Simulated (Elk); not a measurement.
# CdI2: what the settings do to the optical spectrum

How far do the settings move the optical read-outs of CdI2? The cell comes from an older database entry, whose edges can differ from later determinations, mostly by under a per cent.

Main program and level: Elk 11.2.3 (patched build); DFT, PBE, all-electron APW+lo, Dirac cores, scalar-relativistic bands, independent-particle optical response without local fields.

### Step 1. The structure

It takes space group P-3m1 (No. 164, trigonal). The conventional cell has a = 4.244 Å, b = 4.244 Å, c = 6.859 Å, α = 90.00°, β = 90.00°, γ = 120.00°. Nearest to I lie 3 Cd at 2.99 Å. Nearest to Cd lie 6 I at 2.99 Å. Farther neighbours and most contacts between anions are not listed.

### Step 2. Ground state

First the ground state: is it a metal or has it a gap?

This step: DFT, PBE, all-electron APW+lo, Dirac cores, scalar-relativistic bands, ground state (Elk 11.2.3 (patched build)).

Contents of elk.in:

```
tasks
  0
  120

xctype
  20

nempty
  14

lorbcnd
  .true.

rgkmax
  7.0

swidth
  0.0018375

maxscl
  100

epsengy
  1e-05

sppath
  './'

avec
  8.019997672954 0.000000000000 0.000000000000
  -4.009998836477 6.945521723070 0.000000000000
  0.000000000000 0.000000000000 12.961631488808

atoms
  2
  'I.in'
  2
  0.666666666667 0.333333333333 0.750800000000   0.000 0.000 0.000
  0.333333333333 0.666666666667 0.249200000000   0.000 0.000 0.000
  'Cd.in'
  1
  0.000000000000 0.000000000000 0.000000000000   0.000 0.000 0.000

ngridk
  9 9 5
```

Started as:

```
OMP_NUM_THREADS=4 elk
```

Numbers of over 12 decimals in the logs are rounded to 6 here.

The program printed:

```text
┌─────────────────────────┐
│ Elk code version 11.2.3 │
└─────────────────────────┘

All units are atomic (Hartree, Bohr, etc.)

┌─────────────────────────────────────────────────┐
│ Ground-state run starting from atomic densities │
└─────────────────────────────────────────────────┘

Lattice vectors :
   8.019997673       0.000000000       0.000000000
  -4.009998836       6.945521723       0.000000000
   0.000000000       0.000000000       12.96163149

Reciprocal lattice vectors :
  0.7834397918      0.4523191747      -0.000000000
[...]
atom 2                    :    50.93394434     (  0.2001781216E-03)
  species : 2 (Cd)
   atom 1                    :    46.49489792     (  0.2412638869E-03)
 total in muffin-tins        :    148.3627866
 total calculated charge     :    153.9988525
 total charge                :    154.0000000
 error                       :   0.1147453323E-02

┌──────────────────────────────┐
│ Self-consistent loop stopped │
└──────────────────────────────┘

Warning : core states of species 1 leak from the muffin-tin :   0.2001781216E-03

Warning : core states of species 2 leak from the muffin-tin :   0.2412638869E-03

Wrote STATE.OUT
[key lines of the parts left out:]
total energy                :     -19834.201466965
```

Run time: 28 s. Hardware: 4 threads of Arm Neoverse V1, shared host; peak memory 0.15 GiB; 1.7 min of CPU time.

Numbers from this step:

| Property | Result |
| --- | --- |
| total energy | -19834 Ha |
| Fermi energy | 3.398 eV |
| DOS at the Fermi level | 2.01e-9 states/eV/cell |
| gap on the k-mesh | 2.344 eV |
| direct gap on the mesh | 2.624 eV |

There is a gap, 2.34 eV on this mesh (points off the mesh can give less), so no carriers' term is needed.

### Step 3. Independent particles

The spectrum is a sum over vertical transitions between filled and empty bands at the fixed density, so many empty bands are needed.

This step: DFT, PBE, all-electron APW+lo, Dirac cores, scalar-relativistic bands, independent-particle optical response without local fields (Elk 11.2.3 (patched build)).

elk.in, as its differences from that of step 2:

```diff
@@ -1,4 +1,7 @@
 tasks
-  0
-  120
+  121
+
+optcomp
+  1 1
+  3 3
 
@@ -17,9 +20,7 @@
 swidth
-  0.0018375
+  0.0036749
 
-maxscl
-  100
-
-epsengy
-  1e-05
+wplot
+  400 100 0
+  0.0 0.80849
```

Started as:

```
OMP_NUM_THREADS=4 elk
```

The program printed:

```text
┌─────────────────────────────────┐
│ Elk code version 11.2.3 started │
└─────────────────────────────────┘

Info(readinput): the functional depends on the density's gradient
 muffin-tin radial points multiplied by    2.00000
 (not where nrmtscf is given)

┌────────────────────┐
│ Current task : 121 │
└────────────────────┘

Info(dielectric):
 dielectric tensor written to EPSILON_ij.OUT
 optical conductivity written to SIGMA_ij.OUT
 for components
  i = 1, j = 1
  i = 3, j = 3

┌──────────────────┐
│ Elk code stopped │
└──────────────────┘
```

It took 3.5 s on 4 threads; peak memory 0.05 GiB.

Numbers from this step:

| Property | Result |
| --- | --- |
| electronic dielectric constant ε∞, mean over x, y and z (by symmetry where fewer were run) | 5.951 |
| main peak of Im epsilon, first axis | 5.823 eV |
| centre of weight of the strongest loss peak in the window | 17.26 eV |

The Im ε has structure finer than the step of the table below, so its rows give means over 0.5 eV, whole bins alone (the curve runs from 0 to 21.9 eV). Peaks (eV: height): E ∥ x 3.91: 8.90, 5.17: 8.99, 5.83: 10.4; E ∥ z 3.52: 5.97, 5.61: 10.8, 6.66: 9.23, 8.20: 4.66.

Values under the direct gap are tails of Lorentzian lines. Table of Im ε by photon energy; means over each step:

```
photon energy (eV)   E ∥ x   E ∥ z
               0.5  0.0203  0.0200
               1.0  0.0446  0.0445
               1.5  0.0797  0.0818
               2.0   0.146   0.162
               2.5   0.463   0.624
               3.0    1.77    3.15
               3.5    4.60    4.84
               4.0    7.86    4.50
               4.5    7.24    4.38
               5.0    6.92    4.53
               5.5    7.89    9.03
               6.0    7.83    8.54
               6.5    6.19    8.22
               7.0    5.31    7.24
               7.5    5.05    4.61
               8.0    5.12    3.97
               8.5    3.74    4.31
               9.0    2.95    3.13
               9.5    2.81    2.64
              10.0    2.10    2.04
              10.5    1.77    1.71
              11.0    1.47    1.66
              11.5    1.22    1.38
              12.0    1.16    1.02
              12.5    1.13    1.09
              13.0    1.08    1.12
              13.5   0.993    1.02
              14.0    1.10   0.942
              14.5   0.861   0.910
              15.0   0.571   0.711
              15.5   0.553   0.494
              16.0   0.476   0.468
              16.5   0.516   0.490
              17.0   0.481   0.466
              17.5   0.411   0.428
              18.0   0.428   0.422
              18.5   0.452   0.416
              19.0   0.374   0.396
              19.5   0.347   0.358
              20.0   0.336   0.327
              20.5   0.301   0.352
              21.0   0.280   0.317
              21.5   0.290   0.308
```

### Step 4. RPA with local fields

The induced potential is part of this response.

This step: DFT, PBE, all-electron APW+lo, Dirac cores, scalar-relativistic bands, RPA, optical limit (Elk 11.2.3 (patched build)).

elk.in, as its differences from that of step 3:

```diff
@@ -1,3 +1,9 @@
 tasks
-  121
+  320
+
+fxctype
+  1
+
+gmaxrf
+  2.2
```

Started as:

```
OMP_NUM_THREADS=4 elk
```

The program printed:

```text
┌─────────────────────────────────┐
│ Elk code version 11.2.3 started │
└─────────────────────────────────┘

Info(readinput): the functional depends on the density's gradient
 muffin-tin radial points multiplied by    2.00000
 (not where nrmtscf is given)

┌────────────────────┐
│ Current task : 320 │
└────────────────────┘
```

Wall time 23 min (4 threads); peak memory 0.17 GiB.

The run was cut off at its time limit.

### Step 5. ALDA kernel

ALDA on top of RPA lets exchange and correlation respond too.

This step: DFT, PBE, all-electron APW+lo, Dirac cores, scalar-relativistic bands, linear-response TDDFT with the ALDA kernel, optical limit (Elk 11.2.3 (patched build)).

elk.in, as its differences from that of step 4:

```diff
@@ -4,3 +4,3 @@
 fxctype
-  1
+  3
```

Started as:

```
OMP_NUM_THREADS=4 elk
```

The program printed:

```text
┌─────────────────────────────────┐
│ Elk code version 11.2.3 started │
└─────────────────────────────────┘

Info(readinput): the functional depends on the density's gradient
 muffin-tin radial points multiplied by    2.00000
 (not where nrmtscf is given)

Info(elk): several copies of Elk may be running in this path
(this could be intentional, or result from a previous crash,
 or arise from an incorrect MPI compilation)

┌────────────────────┐
│ Current task : 320 │
└────────────────────┘
```

Run time: 23 min. Hardware: 4 threads; peak memory 0.17 GiB.

The run was cut off at its time limit.

### Step 6. Outcome

| Quantity | Value |
| --- | --- |
| electronic dielectric constant ε∞, mean over x, y and z (by symmetry where fewer were run) (independent particles) | 5.95 |
| main peak of Im epsilon, first axis | 5.82 eV |
| centre of weight of the strongest loss peak in the window, first axis | 17.3 eV |

In words: On the mesh the gap is 2.34 eV and the least direct gap 2.62 eV, so on this mesh the band edges lie at different points. Excitons and phonon-assisted transitions are missing, and so are local fields; PBE gaps are as a rule too small, which pulls the onset down and ε∞ up. Spin-orbit coupling is left out although heavy atoms are present. The sum runs over mesh points, so small or evenly spaced maxima can still be ripples of the mesh. Besides steps told in other documents, this task had 2 steps that ran out of time; those not told in a step above aren't shown.

[Machine, clock and banner lines and Python warnings are left out of the logs.]

[Logs are printed without paths, hosts, clocks, repeated set-up lines and the standing remarks that a program may print on its own settings, such as how far it seeks lower states.]

[Hosts, paths, dates, database ids (printed as entryN), source tags and the programs' standing remarks are cut or masked in the printed files.]
